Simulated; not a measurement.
# Ca_Al in AlN (P6_3mc), charge 0

Aim: the structure, spin and electronic states of Ca_Al in AlN (P6_3mc) with charge 0. The model is a cell of 72 host atoms with 1 Al taken out and 1 Ca put in.

Method: plane-wave PAW DFT, r2SCAN and HSE06; relaxation and single points of a defect supercell.

Most raw output is cut from this account.

## Step 1: The structure

The cell holds 72 atoms: 35 Al, 36 N and 1 Ca. Cell: a = 9.320 Å, b = 9.320 Å, c = 9.956 Å, α = 90.0°, β = 90.0°, γ = 120.0°. It derives from AlN (space group P6_3mc). Nearest the centre at fractional (0.444, 0.556, 0.500): Ca34 at 0.00 Å, N11 at 1.89 Å, N43 at 1.89 Å, N35 at 1.89 Å, N40 at 1.90 Å, Al9 at 3.07 Å, Al13 at 3.07 Å, Al41 at 3.07 Å.

Screening for the image-charge correction: ε∞ = (4.49, 4.49, 4.72), ε0 = (8.15, 8.15, 9.65), computed on the host (DFPT, PBEsol, on the r2SCAN cell), and a cell off the functional's own equilibrium shifts the ionic part.

The cell's shortest repeat is 9.3 Å.

The total moment is held at 1 μB.

## Step 2: Geometry, r2SCAN

Random displacements of about 0.05 Å break the site symmetry at the start, so that the relaxation can reach a distorted minimum if there is one. Forces are taken at one point at (¼, ¼, ¼). The electron count is odd, so at least one spin is unpaired; this run locks the moment at 1 μB.

q0_M1.relax/input.yaml reads:

```yaml
crystal:
  lattice:
    - [3.10652185, 3.0e-08, 0.0]
    - [-1.55326095, 2.69032682, 0.0]
    - [0.0, 0.0, 4.97823886]
  atoms:
    - { symbol: Al, position: [0.666667, 0.333333, 0.499203] }
    - { symbol: Al, position: [0.333333, 0.666667, 0.999203] }
    - { symbol: "N", position: [0.666667, 0.333333, 0.880797] }
    - { symbol: "N", position: [0.333333, 0.666667, 0.380797] }
  supercell: [3, 3, 2]
  defects: [{ substitution: { at: 33, symbol: Ca } }]
basis:
  ecutwfc: 500
  xc_grid: 2
hamiltonian:
  xc: r2scan
  pseudopotentials: { kind: paw, paw: { folder: soft_1 } }
kpoints:
  mp_grid: { grid: [1, 1, 1], shift: [0.25, 0.25, 0.25] }
magnetization:
  spin_polarized: true
  initial_magnetization: 1
  spin_locking: { lock_magnetization: hard }
scf:
  occupations: { method: fixed }
  max_iter: 100
output:
  forces: true
  charged_corrections:
    epsilon: [4.49, 4.49, 4.72]
    static_epsilon: [8.15, 8.15, 9.65]
    defect_position: [0.444444, 0.555556, 0.499602]
relax:
  f_tol: 0.02
  max_steps: 60
  random_displacement: { amplitude: 0.05, seed: 9861 }
checkpoint:
  write: "../q0_M1.relax.run"
  compress: false
  write_wavefunctions: true
  write_every: 100000
```

Started as:

```sh
$ dft run input.yaml --threads 8 --pin off --max-ram 18841MiB --backend cpu --events-out ev --progress --plain --runs-dir out
```

The job ended after 4.4 min (8 threads of Arm Neoverse V1, shared host; peak memory 2.8 GiB; 34 min of CPU time).

Step by step:

```csv
step,energy less that of the first step (eV),largest force component (eV/Å)
1,0.0000,7.7762
2,-4.1540,2.7822
3,-5.2139,0.3628
4,-5.2008,0.7939
5,-5.2785,0.1653
6,-5.2819,0.3475
7,-5.3024,0.1647
8,-5.3141,0.1366
9,-5.2831,0.3061
10,-5.3195,0.0633
11,-5.3206,0.0290
12,-5.3208,0.0081
```

Relaxation steps 4, 9 were tried and not accepted.

The atoms that moved most (Å, from the sites as typed, ahead of the random displacement, the mean shift of all atoms taken out):

```csv
atom,dx,dy,dz,length
N35,0.323,-0.186,-0.130,0.395
N11,-0.234,-0.117,-0.094,0.279
N43,-0.015,0.258,-0.093,0.274
N40,0.005,-0.003,0.233,0.233
Al33,0.056,-0.032,-0.107,0.125
Ca34,0.064,-0.040,-0.098,0.124
Al58,0.074,0.020,0.030,0.082
Al26,0.020,-0.074,0.030,0.082
```

The largest force component ends at 0.0081 eV/Å, within the tolerance of 0.02 eV/Å. The energy fell by 5.32 eV, counted from the randomly displaced start.

Neighbours of Ca34 at the end:

```csv
atom,distance (Å)
N43,2.173
N11,2.173
N35,2.181
N40,2.232
N36,2.919
Al33,3.069
Al9,3.073
Al41,3.074
Al26,3.117
Al58,3.119
```

## Step 3: Relaxing the atoms, HSE06

A change of functional changes the forces, most of all where a carrier localises, so the structure is relaxed again under HSE06.

q0_M1.hrelax/input.yaml reads:

```yaml
crystal:
  checkpoint: "../q0_M1.relax.run"
  host: checkpoint
basis:
  ecutwfc: 420
  xc_grid: 2
hamiltonian:
  xc: hse06
  pseudopotentials: { kind: paw, paw: { folder: soft_1 } }
kpoints:
  mp_grid: { grid: [1, 1, 1], shift: [0.25, 0.25, 0.25] }
magnetization:
  spin_polarized: true
  initial_magnetization: 1
  spin_locking: { lock_magnetization: hard }
scf:
  occupations: { method: fixed }
  max_iter: 100
output:
  forces: true
  charged_corrections:
    epsilon: [4.49, 4.49, 4.72]
    static_epsilon: [8.15, 8.15, 9.65]
    defect_position: [0.444444, 0.555556, 0.499602]
relax:
  f_tol: 0.03
  max_steps: 40
  escape_saddle: false
checkpoint:
  write: "../q0_M1.hrelax.run"
  compress: false
  write_wavefunctions: true
  write_every: 100000
```

Wall time 13 min (8 threads); peak memory 3.5 GiB; 1.6 h of CPU time.

The steps of the relaxation:

```csv
step,energy less that of the first step (eV),largest force component (eV/Å)
1,0.0000,0.4313
2,-0.0195,0.2938
3,-0.0308,0.0947
4,-0.0329,0.0189
5,-0.0329,0.0189
```

The atoms that moved most (Å):

```csv
atom,dx,dy,dz,length
Al33,-0.004,0.002,-0.038,0.038
Ca34,0.023,-0.011,0.017,0.031
N35,0.020,-0.012,-0.014,0.028
Al26,-0.005,-0.025,0.009,0.027
Al58,0.019,0.016,0.009,0.026
N11,0.022,0.009,0.006,0.024
N43,0.003,-0.020,0.005,0.021
Al10,0.009,-0.007,-0.009,0.014
```

The largest force component ends at 0.0189 eV/Å, within the tolerance of 0.03 eV/Å. The energy fell by 0.03 eV.

Neighbours of Ca34 at the end:

```csv
atom,distance (Å)
N43,2.168
N11,2.168
N35,2.189
N40,2.225
N36,2.942
Al9,3.087
Al41,3.087
Al33,3.098
Al26,3.115
Al58,3.115
Al2,3.137
Al66,3.137
Al37,3.147
```

## Step 4: Single point

This run also reports how far each state near the gap is spread, and the spin density at the nuclei.

q0_M1.hyb/input.yaml reads:

```yaml
crystal:
  checkpoint: "../q0_M1.hrelax.run"
  host: checkpoint
basis:
  ecutwfc: 420
  xc_grid: 2
hamiltonian:
  xc: hse06
  pseudopotentials: { kind: paw, paw: { folder: soft_1 } }
kpoints:
  mp_grid: { grid: [1, 1, 1], shift: [0.25, 0.25, 0.25] }
magnetization:
  spin_polarized: true
  initial_magnetization: 1
  spin_locking: { lock_magnetization: hard }
scf:
  occupations: { method: fermi_dirac, width: 0.01 }
  max_iter: 100
output:
  forces: true
  charged_corrections:
    epsilon: [4.49, 4.49, 4.72]
    static_epsilon: [8.15, 8.15, 9.65]
    defect_position: [0.444444, 0.555556, 0.499602]
  eigenvalues: true
  eigenstates: { localisation: true }
  populations: true
  efg: {}
  write_density: true
  write_potential: true
  volumetric_format: npy
checkpoint:
  read: "../q0_M1.hrelax.run"
  write: "../q0_M1.hyb.run"
  compress: false
  write_wavefunctions: false
  write_every: 100000
```

It took 3.1 min on 8 threads; peak memory 3.1 GiB.

States next to the filling edge at the first k-point, on the run's own zero (eigenstates.tsv). The participation number counts the atoms that a state is spread over, of 72; bands count from 0.

```csv
spin,band,energy (eV),occupation,participation,largest share on,share
down,141,5.941,1.00,33.4,N11,0.07
down,142,5.975,1.00,40.7,N43,0.07
down,143,6.067,1.00,36.1,N11,0.07
down,144,6.331,1.00,11.5,N43,0.23
down,145,6.403,1.00,9.2,N40,0.25
down,146,6.676,1.00,8.5,N43,0.22
down,147,8.089,0.00,2.9,N35,0.57
down,148,12.903,0.00,35.8,Ca34,0.11
down,149,13.004,0.00,50.9,Ca34,0.06
down,150,13.170,0.00,58.5,Ca34,0.05
down,151,13.215,0.00,60.0,Ca34,0.05
up,142,5.934,1.00,42.7,N11,0.05
up,143,5.977,1.00,37.4,N43,0.08
up,144,6.058,1.00,38.8,N11,0.06
up,145,6.320,1.00,10.0,N43,0.23
up,146,6.381,1.00,10.8,N11,0.23
up,147,6.577,1.00,8.9,N40,0.21
up,148,12.892,0.00,33.9,Ca34,0.12
up,149,12.992,0.00,48.8,Ca34,0.06
up,150,13.160,0.00,58.0,Ca34,0.05
up,151,13.201,0.00,60.5,Ca34,0.04
up,152,13.268,0.00,64.1,Ca34,0.03
```

Under HSE06 at one point at (¼, ¼, ¼), the highest filled state is spin down, spread over 9 of 72 atoms, and the lowest empty one, 1.41 eV above it, is spin down, spread over 3 of 72 atoms.

Valence electrons by atom (Löwdin), nearest atoms first, with the excess over far atoms of the same element, which can also hold differences between inequivalent host sites (the log counts sites from 0):

```csv
atom,distance from the centre (Å),electrons,excess
Ca34,0.13,8.164,-
N11,2.14,6.174,0.124
N43,2.14,6.174,0.124
N40,2.14,6.164,0.114
N35,2.31,5.839,-0.211
N36,3.02,6.039,-0.011
Al13,3.11,1.914,0.032
Al45,3.12,1.914,0.032
```

The largest moments in the atoms' spheres: N35 0.53, N27 0.06, N59 0.06, Ca34 0.03, N11 0.03, N43 0.03 μB.

Contact couplings A = (2/3) μ0 ge μB gN μN ρs / (2S h), for each element's most abundant magnetic isotope:

```csv
atom,isotope,distance from the centre (Å),contact spin density (e/Å³),A (MHz)
Al58,27Al,3.20,-0.178,-30.8
Al26,27Al,3.20,-0.178,-30.7
N35,14N,2.31,0.501,24.0
Al33,27Al,3.22,-0.118,-20.4
Ca34,43Ca,0.13,0.289,-12.9
Al42,27Al,3.12,-0.0291,-5.0
Al10,27Al,3.12,-0.0244,-4.2
N59,14N,4.77,0.0677,3.2
N27,14N,4.77,0.0674,3.2
Al50,27Al,5.38,-0.0151,-2.6
```

Spin density in the ac plane at fractional y = 0.556, through the centre, with atoms of Al and N and Ca within 0.45 Å of it.

Ten even steps from '0' (-0.60 × 1e-2 e/Å³) to '9' (3.96 × 1e-2 e/Å³), each cell a mean:
```
11111111111111111111111111
11111111111111111111111111
11111111111111111111111111
11111111111111111111111111
11111111111111111111111111
11111111111211111111111111
11111111111111111111111111
11111111111221111111111111
11111111111111111111111111
11111111111111111111111111
11111111124222111111111111
11111111139754123100111111
21111111114452266200111111
21111111111121387200001111
11111111111111353100001111
11111111111111121001111111
11111111111111111011111111
11111111111121111111111111
11111111111243111112311111
11111111113322111111211111
11111111112211111111221111
11111111111111111111111111
11111111111111111111111111
11111111111111111111111111
```
Columns run along a (9.3 Å), rows up along c (10.0 Å). Atoms in or near the plane, at fractional coordinates: Al at (0.11, 0.50), N at (0.11, 0.19), Al at (0.11, 0.00), N at (0.11, 0.69), Ca at (0.45, 0.49), N at (0.45, 0.20), Al at (0.44, 0.00), N at (0.45, 0.72), Al at (0.79, 0.50), N at (0.78, 0.19), Al at (0.78, 0.00), N at (0.78, 0.69).

Valence density in the ac plane at fractional y = 0.556, through the centre, with atoms of Al and N and Ca within 0.45 Å of it. It is the smooth field of the valence electrons, not physical close to the nuclei.

Values in e/Å³, 13 rows by 16 columns, each cell a mean:
```
0.3 0.1 0.1 0.4 0.5 0.4 0.2 0.1 0.3 0.5 0.5 0.3 0.1 0.2 0.4 0.5
0.2 0.1 0.1 0.2 0.3 0.2 0.1 0.1 0.2 0.2 0.2 0.1 0.1 0.1 0.2 0.3
0.2 0.4 0.4 0.2 0.1 0.2 0.6 0.9 0.4 0.2 0.1 0.3 0.4 0.3 0.2 0.1
0.7 2.5 2.3 0.6 0.2 0.5 2.2 3.2 1.3 0.3 0.3 1.3 2.8 1.7 0.4 0.2
0.5 2.0 1.8 0.4 0.1 0.2 0.9 1.3 0.5 0.1 0.2 0.9 2.2 1.3 0.3 0.1
0.2 0.3 0.3 0.2 0.1 0.1 0.9 1.7 0.7 0.1 0.1 0.2 0.3 0.2 0.1 0.1
0.3 0.1 0.1 0.3 0.3 0.3 3.0 5.8 2.4 0.2 0.2 0.2 0.1 0.1 0.4 0.4
0.3 0.1 0.2 0.3 0.3 0.2 0.7 1.6 0.6 0.2 0.3 0.2 0.1 0.2 0.4 0.4
0.1 0.1 0.1 0.1 0.2 0.1 0.1 0.2 0.1 0.1 0.1 0.1 0.1 0.1 0.2 0.2
0.4 1.2 1.0 0.4 0.1 0.3 1.0 1.5 0.6 0.2 0.2 0.6 1.2 0.8 0.3 0.2
0.8 3.0 2.7 0.6 0.2 0.4 2.1 3.0 1.2 0.2 0.3 1.3 3.2 2.1 0.4 0.2
0.3 1.0 0.8 0.3 0.1 0.2 0.6 0.8 0.4 0.1 0.1 0.5 1.1 0.7 0.2 0.1
0.2 0.1 0.1 0.2 0.2 0.2 0.1 0.1 0.2 0.2 0.2 0.2 0.1 0.1 0.2 0.2
```
Columns run along a (9.3 Å), rows up along c (10.0 Å). Atoms in or near the plane, at fractional coordinates: Al at (0.11, 0.50), N at (0.11, 0.19), Al at (0.11, 0.00), N at (0.11, 0.69), Ca at (0.45, 0.49), N at (0.45, 0.20), Al at (0.44, 0.00), N at (0.45, 0.72), Al at (0.79, 0.50), N at (0.78, 0.19), Al at (0.78, 0.00), N at (0.78, 0.69).

Electrostatic potential energy in the ac plane at fractional y = 0.556, through the centre, with atoms of Al and N and Ca within 0.45 Å of it. With pseudopotentials it is smooth inside the atoms' cores, unlike the true potential.

Values in eV, 13 rows by 16 columns, each cell a mean:
```
  1   0  -2   3   9   5  -2   0  -1   8   8  -2   1  -3   6   9
  9   6   7   9  10  10   8   6   9  10   9   8   6   7  10  10
  8   9   9   6   1   6   6   2   7   2   3   8   8   9   5   2
  3 -25 -22   4   1   4 -20 -35  -4   3   3  -5 -30 -11   4   0
  7 -17 -14   8   9  10   3  -5   7   9  10   1 -21  -5   9   9
  3  -2  -2   5  10   8  -5 -16  -3   7   8   0  -1  -2   5   9
 -3   7   4   0  10   4 -29 -40 -24   4   7  -4   7   1   2   8
  6  -1   0   8  11   9  -4 -14  -2   8   9   5  -1   1   8  10
  9  10  10   9   8   9  10   9   9   8   9  10  10  10   8   7
  5  -3  -1   5  -1   5  -1  -9   5   2   2   6  -4   2   2  -2
  3 -33 -28   5   5   7 -19 -34  -4   5   5  -5 -37 -19   7   5
  8  -4  -2   9  10   9   2  -3   6  10   9   5  -6   1  10  10
 -2   4   2   1   9   3  -1   5  -3   8   8  -3   5  -2   4   9
```
Columns run along a (9.3 Å; values clipped at the 3rd and 97th percentile), rows up along c (10.0 Å). Atoms in or near the plane, at fractional coordinates: Al at (0.11, 0.50), N at (0.11, 0.19), Al at (0.11, 0.00), N at (0.11, 0.69), Ca at (0.45, 0.49), N at (0.45, 0.20), Al at (0.44, 0.00), N at (0.45, 0.72), Al at (0.79, 0.50), N at (0.78, 0.19), Al at (0.78, 0.00), N at (0.78, 0.69).

## Step 5: Summary of results

```json
{
 "charge": "0",
 "total moment": "1.00 μB, locked in the input",
 "energy gained in the first finished relaxation of this state as set up": "5.32 eV, from the randomly displaced start",
 "largest displacement from the ideal sites (HSE06)": "0.42 Å, counted against the far atoms",
 "neighbours of Ca34 (HSE06)": "N 2.17, N 2.17, N 2.19, N 2.23, N 2.94, Al 3.09, Al 3.09, Al 3.10, Al 3.12, Al 3.12, Al 3.14, Al 3.14 Å",
 "move of Ca34 off its site": "0.13 Å",
 "highest filled state at the first k-point": "spin down, spread over 9 of 72 atoms",
 "lowest empty state at the first k-point": "1.41 eV above it, spin down, spread over 3 of 72 atoms",
 "largest moment in an atom's sphere": "0.53 μB on N35, 2.3 Å from the centre",
 "largest contact hyperfine coupling": "-31 MHz (27Al, Al58)"
}
```

**Reading.** At charge 0 the cell relaxes by 5.32 eV from its start (a figure that depends in part on that start) in its first finished relaxation; after the last one (HSE06) atoms stand up to 0.42 Å from the ideal sites; at the first k-point the highest filled state is spread over 9 of 72 atoms and the lowest empty one lies 1.41 eV above it. The energy fell by 5.321 eV from the randomly displaced start; against the sites as typed, N35 ends farthest off, by 0.39 Å, once the mean shift is taken out. Under HSE06, from the first step to the last the energy fell by 0.033 eV, and the largest move was 0.038 Å (Al33). What this leaves open: one k-point off the zone centre stands for the whole zone.

[Logs are printed without paths, hosts, clocks, repeated set-up lines and the standing remarks that a program may print on its own settings, such as how far it seeks lower states.]

[Hosts, paths, dates, database ids (printed as entryN), source tags and the programs' standing remarks are cut or masked in the printed files.]

[A defect's name tells the site on which it was built; relaxed atoms can leave that site.]

[For some hosts the program warned that the k-mesh of the response run may be too coarse for force constants and the static dielectric constant; such warnings are not shown here.]
